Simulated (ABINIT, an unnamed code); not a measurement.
# How the form of the self-energy moves the gap of B2O3 (Cmc2_1)

How much does the gap of B2O3 (Cmc2_1) depend on the approximation to the self-energy?

Calculated with ABINIT 10.8.3; LDA and many-body steps on it, plane waves.

## (1) The starting structure

It takes space group Cmc2_1 (No. 36, orthorhombic). The conventional cell has a = 7.817 Å, b = 4.618 Å, c = 4.133 Å, α = 90.00°, β = 90.00°, γ = 90.00°. Nearest to B lie 4 O at 1.38 to 1.51 Å. O has 2 B at 1.38 Å nearest. O has 3 B at 1.50 to 1.51 Å nearest. Farther neighbours and most contacts between anions are not listed.

The cell and positions are those that the Materials Project relaxed with its own functionals (PBE, PBE+U or r2SCAN), kept fixed.

## (2) Empty states on the mesh, 3×3×2 mesh, 159 bands

This step: ABINIT 10.8.3; DFT, LDA, plane waves, norm-conserving pseudopotentials.

The sums over transitions need many empty states on a uniform mesh; this step solves for them.

Input file run.abi:

```
acell 3*1.0 Angstrom
rprim 
  3.908652957500 -2.309224812200 0.000000000000
  3.908652957500 2.309224812200 0.000000000000
  0.000000000000 0.000000000000 4.133428500000
ntypat 2
znucl 5 8
natom 10
typat 1 1 1 1 2 2 2 2 2 2
xred 
  0.324448730000 0.005559930000 0.432205470000
  0.675551270000 0.994440070000 0.932205470000
  0.005559930000 0.324448730000 0.932205470000
  0.994440070000 0.675551270000 0.432205470000
  0.245118930000 0.754881070000 0.499814370000
  0.754881070000 0.245118930000 0.999814370000
  0.660523020000 0.921122190000 0.581586350000
  0.339476980000 0.078877810000 0.081586350000
  0.921122190000 0.660523020000 0.081586350000
  0.078877810000 0.339476980000 0.581586350000
pp_dirpath "pseudos"
pseudos "B.upf, O.upf"
ecut 36
ngkpt 3 3 2
nshiftk 1
shiftk 0 0 0
kptopt 1
chksymbreak 0
iscf -2
irdden 1
istwfk *1
nband 159
nbdbuf 14
tolwfr 1e-09
nstep 60
prtvol 0
indata_prefix "in"
outdata_prefix "out"
tmpdata_prefix "tmp"
```

Launch:

```console
$ OMP_NUM_THREADS=1 mpirun -n 4 abinit run.abi > log
```

Numbers of over 12 decimals in the logs are rounded to 6 here.

What it wrote:

```text
.Version 10.8.3 of ABINIT. v10.8.2 released Aug 2026.

 Symmetries : space group Cm c 2_1 (# 36); Bravais oC (1-face-center ortho.)
[... echo of the input left out ...]
== DATASET  1 ==================================================================
-   mpi_nproc: 4, omp_nthreads: 1 (-1 if OMP is not activated)

--- !DatasetInfo
iteration_state: {dtset: 1, }
dimensions: {natom: 10, nkpt: 8, mband: 159, nsppol: 1, nspinor: 1, nspden: 1, mpw: 5220, }
cutoff_energies: {ecut:  36.0, pawecutdg:  -1.0, }
[...]
2.59338    2.59877    2.61276    2.64114    2.66971    2.68570    2.70913    2.71653
   2.73080    2.73265    2.75720    2.80515    2.83609    2.83799    2.83945    2.84624
   2.85639    2.87891    2.93108    2.93142    2.93397    2.94092    2.96801
 prteigrs : prtvol=0 or 1, do not print more k-points.

== END DATASET(S) ==============================================================
================================================================================

 -outvars: echo values of variables after computation  --------
            nband         159
             nkpt           8
          spgroup          36
 [... the other variables as echoed above ...]

 Calculation completed.
```

It took 66 s on 4 MPI ranks of Intel Xeon 6975P-C (Granite Rapids), shared host; peak memory 0.47 GiB.

Numbers from this step:

* gap: 8.480 eV
* k of the valence top: 0, 0, 0.5
* k of the conduction bottom: 0, 0, 0
* least direct gap: 8.726 eV
* k points computed: 8
* lowest point of the top converged band, above the valence top: 71.4797 eV

On this mesh the gap is 8.480 eV.

The density comes from a self-consistent run that is not shown.

## (3) Screening, 3×3×2 mesh, 73 bands, screening to 114.3 eV

The RPA dielectric matrix is built and inverted for each q.

This step: RPA screening on LDA, plane waves, norm-conserving pseudopotentials.

Edit run.abi of step 2 so:

```diff
@@ -28,10 +28,11 @@
 chksymbreak 0
-iscf -2
-irdden 1
 istwfk *1
-nband 159
-nbdbuf 14
-tolwfr 1e-09
-nstep 60
-prtvol 0
+occopt 1
+irdwfk 1
+optdriver 3
+nband 73
+ecuteps 4.2
+inclvkb 2
+awtr 1
+symchi 1
 indata_prefix "in"
```

What it wrote:

```text
.Version 10.8.3 of ABINIT. v10.8.2 released Aug 2026.

 Symmetries : space group Cm c 2_1 (# 36); Bravais oC (1-face-center ortho.)
[... echo of the input left out ...]
== DATASET  1 ==================================================================
-   mpi_nproc: 4, omp_nthreads: 1 (-1 if OMP is not activated)

--- !DatasetInfo
iteration_state: {dtset: 1, }
dimensions: {natom: 10, nkpt: 8, mband: 73, nsppol: 1, nspinor: 1, nspden: 1, mpw: 5220, }
cutoff_energies: {ecut:  36.0, pawecutdg:  -1.0, }
electrons: {nelect:   4.80000000E+01, charge:   0.00000000E+00, occopt:   1.00000000E+00, tsmear:   1.00000000E-02, }

 SCREENING: Calculation of the susceptibility and dielectric matrices

 Based on a program developped by R.W. Godby, V. Olevano, G. Onida, and L. Reining.
 Incorporated in ABINIT by V. Olevano, G.-M. Rignanese, and M. Torrent.
.Using double precision arithmetic ; gwpc =  8

[... cell and pseudopotentials left out ...]
--------------------------------------------------------------------------------

 ==== K-mesh for the wavefunctions ====
 Number of points in the irreducible wedge :     8
[... list of points left out ...]
 Together with  4 symmetry operations and time-reversal symmetry
 yields    18 points in the full Brillouin Zone.

 ==== Q-mesh for the screening function ====
 Number of points in the irreducible wedge :     8
[... list of points left out ...]
 Together with  4 symmetry operations and time-reversal symmetry
 yields    18 points in the full Brillouin Zone.

 setmesh: FFT mesh size selected  =    32x   32x   30
          total number of points  =        30720

 vcoul_init : cutoff-mode = AUXILIARY_FUNCTION
 q-points for optical limit:   1
     1)      0.000010    0.000020    0.000030

- screening: taking advantage of time-reversal symmetry
- Maximum band index for partially occupied states nbvw = 24
- Remaining bands to be divided among processors   nbcw = 49
- Number of bands treated by each node ~12

 Number of electrons calculated from density =   48.0000; Expected =   48.0000
 average of density, n =  0.095326
 r_s =    1.3580
 omega_plasma =   29.7825 [eV]

 calculating chi0 at frequencies [eV] :
  1    0.000000E+00    0.000000E+00
  2    0.000000E+00    2.978249E+01

--------------------------------------------------------------------------------
  q-point number  1        q = ( 0.000000, 0.000000, 0.000000) [r.l.u.]
--------------------------------------------------------------------------------
[... chi0 elements left out ...]
 For q-point:  0.000010 0.000020 0.000030
  dielectric constant =   2.9176
  dielectric constant without local fields =   3.0609

  Average fulfillment of the sum rule on Im[epsilon] for q-point    1 :     37.73  [%]
[... wings left out ...]
  q-point number  2        q = ( 0.333333, 0.000000, 0.000000) [r.l.u.]
--------------------------------------------------------------------------------
[... chi0 elements left out ...]
  Average fulfillment of the sum rule on Im[epsilon] for q-point    2 :     50.91  [%]

 [... 6 further q-points ...]
```

Wall time 43 s (4 MPI ranks); peak memory 1.1 GiB.

Numbers from this step:

```
ε∞ with local fields, on this mesh, along the program's q direction : 2.918
the same without local fields                                       : 3.061
plasma frequency                                                    : 29.78 eV
plane waves in the screening matrix                                 : 201
```

Local fields lower ε∞ by 5 %. On a Γ-centred mesh this coarse the value itself is usually too large, while a short band sum pulls it down.

## (4) G0W0, Godby-Needs plasmon pole

The self-energy is evaluated for the states that the input lists, and the levels follow from it, in one-shot runs by the linearised quasiparticle equation.

This step: G0W0 on LDA, plane waves, norm-conserving pseudopotentials.

Edit run.abi of step 3 so:

```diff
@@ -31,8 +31,17 @@
 irdwfk 1
-optdriver 3
+optdriver 4
 nband 73
+gwcalctyp 0
+ecutsigx 36
+symsigma 1
+nkptgw 2
+kptgw 
+  0.0000000000 0.0000000000 0.5000000000
+  0.0000000000 0.0000000000 0.0000000000
+bdgw 
+  23 26
+  23 26
 ecuteps 4.2
-inclvkb 2
-awtr 1
-symchi 1
+irdscr 1
+ppmodel 1
 indata_prefix "in"
```

What it wrote:

```text
.Version 10.8.3 of ABINIT. v10.8.2 released Aug 2026.

 Symmetries : space group Cm c 2_1 (# 36); Bravais oC (1-face-center ortho.)
[... echo of the input left out ...]
== DATASET  1 ==================================================================
-   mpi_nproc: 4, omp_nthreads: 1 (-1 if OMP is not activated)

--- !DatasetInfo
iteration_state: {dtset: 1, }
dimensions: {natom: 10, nkpt: 8, mband: 73, nsppol: 1, nspinor: 1, nspden: 1, mpw: 5220, }
cutoff_energies: {ecut:  36.0, pawecutdg:  -1.0, }
electrons: {nelect:   4.80000000E+01, charge:   0.00000000E+00, occopt:   1.00000000E+00, tsmear:   1.00000000E-02, }

 SIGMA: Calculation of the GW corrections

 Based on a program developped by R.W. Godby, V. Olevano, G. Onida, and L. Reining.
 Incorporated in ABINIT by V. Olevano, G.-M. Rignanese, and M. Torrent.
.Using double precision arithmetic ; gwpc =  8

[... cell and pseudopotentials left out ...]
--------------------------------------------------------------------------------

 ==== K-mesh for the wavefunctions ====
 Number of points in the irreducible wedge :     8
[... list of points left out ...]
 Together with  4 symmetry operations and time-reversal symmetry
 yields    18 points in the full Brillouin Zone.

 ==== Q-mesh for screening function ====
 Number of points in the irreducible wedge :     8
[... list of points left out ...]
 Together with  4 symmetry operations and time-reversal symmetry
 yields    18 points in the full Brillouin Zone.

 vcoul_init : cutoff-mode = AUXILIARY_FUNCTION
 q-points for optical limit:   1
     1)      0.000010    0.000020    0.000030
 setmesh: FFT mesh size selected  =    54x   54x   48
          total number of points  =       139968

 Number of electrons calculated from density =   48.0000; Expected =   48.0000
 average of density, n =  0.095326
 r_s =    1.3580
 omega_plasma =   29.7825 [eV]

 === KS Band Gaps ===
  >>>> For spin  1
   Minimum direct gap =   8.7260 [eV], located at k-point      :   0.0000  0.0000  0.0000
   Fundamental gap    =   8.4803 [eV], Top of valence bands at :   0.0000  0.0000  0.5000
                                       Bottom of conduction at :   0.0000  0.0000  0.0000
 SIGMA fundamental parameters:
 PLASMON POLE MODEL  1
 number of plane-waves for SigmaX                 5217
 number of plane-waves for SigmaC and W            201
 number of plane-waves for wavefunctions          5217
 number of bands                                    73
 number of independent spin polarizations            1
 number of spinorial components                      1
 number of k-points in IBZ                           8
 number of q-points in IBZ                           8
 number of symmetry operations                       4
 number of k-points in BZ                           18
 number of q-points in BZ                           18
 number of frequencies for dSigma/dE                 9
 frequency step for dSigma/dE [eV]                0.25
 number of omega for Sigma on real axis              0
 max omega for Sigma on real axis  [eV]           0.00
 zcut for avoiding poles [eV]                     0.10

 EPSILON^-1 parameters (SCR file):
 dimension of the eps^-1 matrix on file            201
 dimension of the eps^-1 matrix used               201
 number of plane-waves for wavefunctions          5217
 number of bands                                    73
 number of q-points in IBZ                           8
 number of frequencies                               2
 number of real frequencies                          1
 number of imag frequencies                          1

 matrix elements of self-energy operator (all in [eV])

 Perturbative Calculation

--- !SelfEnergy_ee
iteration_state: {dtset: 1, }
kpoint     : [   0.000,    0.000,    0.500, ]
spin       : 1
KS_gap     :    8.902
QP_gap     :   12.299
Delta_QP_KS:    3.396
data: !SigmaeeData |
     Band     E0 <VxcDFT>   SigX SigC(E0)      Z dSigC/dE  Sig(E)    E-E0       E
       23   2.829 -20.333 -26.297   4.862   0.826  -0.210 -21.244  -0.910   1.919
       24   2.829 -20.333 -26.297   4.862   0.826  -0.210 -21.244  -0.910   1.919
       25  11.732 -14.103  -7.502  -3.717   0.862  -0.160 -11.618   2.486  14.217
       26  11.732 -14.103  -7.502  -3.717   0.862  -0.160 -11.618   2.486  14.217

--- !SelfEnergy_ee
iteration_state: {dtset: 1, }
kpoint     : [   0.000,    0.000,    0.000, ]
spin       : 1
KS_gap     :    8.726
QP_gap     :   11.530
Delta_QP_KS:    2.804
data: !SigmaeeData |
     Band     E0 <VxcDFT>   SigX SigC(E0)      Z dSigC/dE  Sig(E)    E-E0       E
       23   2.556 -19.749 -25.747   4.803   0.827  -0.209 -20.738  -0.989   1.567
       24   2.584 -20.087 -25.786   4.624   0.827  -0.209 -20.976  -0.889   1.694
       25  11.310 -12.945  -7.364  -3.381   0.870  -0.149 -11.031   1.915  13.224
       26  11.836 -13.185  -6.755  -3.448   0.866  -0.154 -10.601   2.583  14.419

== END DATASET(S) ==============================================================
================================================================================

 -outvars: echo values of variables after computation  --------
           etotal      0.0000000000E+00
            nband          73
             nkpt           8
          spgroup          36
 [... the other variables as echoed above ...]

 Calculation completed.
```

Elapsed: 5.8 s, on 4 MPI ranks; peak memory 1 GiB; 22 s of CPU time.

Numbers from this step:

* G0W0 gap on the points computed: 11.30 eV
* starting gap on the mesh: 8.480 eV
* k of the valence top: 0, 0, 0.5
* k of the conduction bottom: 0, 0, 0
* Z at the valence top: 0.826
* Z at the conduction bottom: 0.87
* least direct G0W0 gap on the computed points: 11.53 eV

The gap on the mesh goes from 8.48 eV to 11.30 eV, a correction of +2.82 eV.

## (5) G0W0, von der Linden-Horsch plasmon pole

Edit run.abi of step 4 so:

```diff
@@ -45,3 +45,3 @@
 irdscr 1
-ppmodel 1
+ppmodel 3
 indata_prefix "in"
```

What it wrote:

```text
.Version 10.8.3 of ABINIT. v10.8.2 released Aug 2026.

 Symmetries : space group Cm c 2_1 (# 36); Bravais oC (1-face-center ortho.)
[... echo of the input left out ...]
== DATASET  1 ==================================================================
-   mpi_nproc: 4, omp_nthreads: 1 (-1 if OMP is not activated)

--- !DatasetInfo
iteration_state: {dtset: 1, }
dimensions: {natom: 10, nkpt: 8, mband: 73, nsppol: 1, nspinor: 1, nspden: 1, mpw: 5220, }
cutoff_energies: {ecut:  36.0, pawecutdg:  -1.0, }
electrons: {nelect:   4.80000000E+01, charge:   0.00000000E+00, occopt:   1.00000000E+00, tsmear:   1.00000000E-02, }

 SIGMA: Calculation of the GW corrections

 Based on a program developped by R.W. Godby, V. Olevano, G. Onida, and L. Reining.
 Incorporated in ABINIT by V. Olevano, G.-M. Rignanese, and M. Torrent.
.Using double precision arithmetic ; gwpc =  8

[... cell and pseudopotentials left out ...]
--------------------------------------------------------------------------------

 ==== K-mesh for the wavefunctions ====
 Number of points in the irreducible wedge :     8
[... list of points left out ...]
 Together with  4 symmetry operations and time-reversal symmetry
 yields    18 points in the full Brillouin Zone.

 ==== Q-mesh for screening function ====
 Number of points in the irreducible wedge :     8
[... list of points left out ...]
 Together with  4 symmetry operations and time-reversal symmetry
 yields    18 points in the full Brillouin Zone.

 vcoul_init : cutoff-mode = AUXILIARY_FUNCTION
 q-points for optical limit:   1
     1)      0.000010    0.000020    0.000030
 setmesh: FFT mesh size selected  =    54x   54x   48
          total number of points  =       139968

 Number of electrons calculated from density =   48.0000; Expected =   48.0000
[...]
number of omega for Sigma on real axis              0
 max omega for Sigma on real axis  [eV]           0.00
 zcut for avoiding poles [eV]                     0.10

 EPSILON^-1 parameters (SCR file):
 dimension of the eps^-1 matrix on file            201
 dimension of the eps^-1 matrix used               201
 number of plane-waves for wavefunctions          5217
 number of bands                                    73
 number of q-points in IBZ                           8
 number of frequencies                               2
 number of real frequencies                          1
 number of imag frequencies                          1

 matrix elements of self-energy operator (all in [eV])

 Perturbative Calculation

--- !SelfEnergy_ee
iteration_state: {dtset: 1, }
kpoint     : [   0.000,    0.000,    0.500, ]
spin       : 1
KS_gap     :    8.902
QP_gap     :   12.463
Delta_QP_KS:    3.560
data: !SigmaeeData |
     Band     E0 <VxcDFT>   SigX SigC(E0)      Z dSigC/dE  Sig(E)    E-E0       E
       23   2.829 -20.333 -26.297   4.836   0.884  -0.132 -21.330  -0.997   1.833
       24   2.829 -20.333 -26.297   4.836   0.884  -0.132 -21.330  -0.997   1.832
       25  11.732 -14.103  -7.502  -3.780   0.909  -0.101 -11.540   2.563  14.295
[...]
--- !SelfEnergy_ee
iteration_state: {dtset: 1, }
kpoint     : [   0.000,    0.000,    0.000, ]
spin       : 1
KS_gap     :    8.726
QP_gap     :   11.650
Delta_QP_KS:    2.924
data: !SigmaeeData |
     Band     E0 <VxcDFT>   SigX SigC(E0)      Z dSigC/dE  Sig(E)    E-E0       E
[...]
25  11.310 -12.945  -7.364  -3.468   0.915  -0.093 -11.011   1.934  13.244
       26  11.836 -13.185  -6.755  -3.524   0.912  -0.096 -10.533   2.652  14.488

== END DATASET(S) ==============================================================
================================================================================

 -outvars: echo values of variables after computation  --------
           etotal      0.0000000000E+00
            nband          73
             nkpt           8
          spgroup          36
 [... the other variables as echoed above ...]

 Calculation completed.
```

The job ended after 5.8 s (4 MPI ranks; peak memory 0.8 GiB).

This step gave:

```yaml
g0w0_gap_on_the_points_computed: 11.41 eV
starting_gap_on_the_mesh: 8.480 eV
k_of_the_valence_top: 0, 0, 0.5
k_of_the_conduction_bottom: 0, 0, 0
z_at_the_valence_top: 0.884
z_at_the_conduction_bottom: 0.915
least_direct_g0w0_gap_on_the_computed_points: 11.65 eV
```

Against G0W0 in ABINIT (3×3×2 mesh, 73 bands, screening to 114.3 eV, Godby-Needs plasmon pole), the gap moves by +0.106 eV.

## (6) G0W0, Engel-Farid plasmon pole

Edit run.abi of step 5 so:

```diff
@@ -45,3 +45,3 @@
 irdscr 1
-ppmodel 3
+ppmodel 4
 indata_prefix "in"
```

What it wrote:

```text
.Version 10.8.3 of ABINIT. v10.8.2 released Aug 2026.

 Symmetries : space group Cm c 2_1 (# 36); Bravais oC (1-face-center ortho.)
[... echo of the input left out ...]
== DATASET  1 ==================================================================
-   mpi_nproc: 4, omp_nthreads: 1 (-1 if OMP is not activated)

--- !DatasetInfo
iteration_state: {dtset: 1, }
dimensions: {natom: 10, nkpt: 8, mband: 73, nsppol: 1, nspinor: 1, nspden: 1, mpw: 5220, }
cutoff_energies: {ecut:  36.0, pawecutdg:  -1.0, }
[...]
Band     E0 <VxcDFT>   SigX SigC(E0)      Z dSigC/dE  Sig(E)    E-E0       E
[...]
25  11.310 -12.945  -7.364  -3.421   0.885  -0.130 -11.033   1.913  13.222
       26  11.836 -13.185  -6.755  -3.467   0.881  -0.134 -10.573   2.612  14.448

== END DATASET(S) ==============================================================
================================================================================

 -outvars: echo values of variables after computation  --------
           etotal      0.0000000000E+00
            nband          73
             nkpt           8
          spgroup          36
 [... the other variables as echoed above ...]

 Calculation completed.
```

It took 4.2 s on 4 MPI ranks; peak memory 1 GiB; 16 s of CPU time.

This step gave:

* G0W0 gap on the points computed: 11.32 eV
* starting gap on the mesh: 8.480 eV
* k of the valence top: 0, 0, 0.5
* k of the conduction bottom: 0, 0, 0
* least direct G0W0 gap on the computed points: 11.55 eV

Against G0W0 in ABINIT (3×3×2 mesh, 73 bands, screening to 114.3 eV, Godby-Needs plasmon pole), the gap moves by +0.017 eV.

[end of part 1 of 2]

[Paths, hosts, dates, memory and timing lines, banners, echoed tables and standing remarks are left out of the program output.]

[Logs are printed without paths, hosts, clocks, repeated set-up lines and the standing remarks that a program may print on its own settings, such as how far it seeks lower states.]

[Runs of the session that timed out or met a known fault of the program may be left out.]

[Hosts, paths, dates, database ids (printed as entryN), source tags and the programs' standing remarks are cut or masked in the printed files.]

[G0W0 gaps are taken among the corrected bands and points alone; a level outside them can change the order at an edge.]

[Where the unnamed code stands beside ABINIT at settings called matched, ABINIT's density can come from a denser mesh and the files from another edition; pairs whose starting gaps differed by over 0.03 eV were left out, so agreement reads better than it is.]
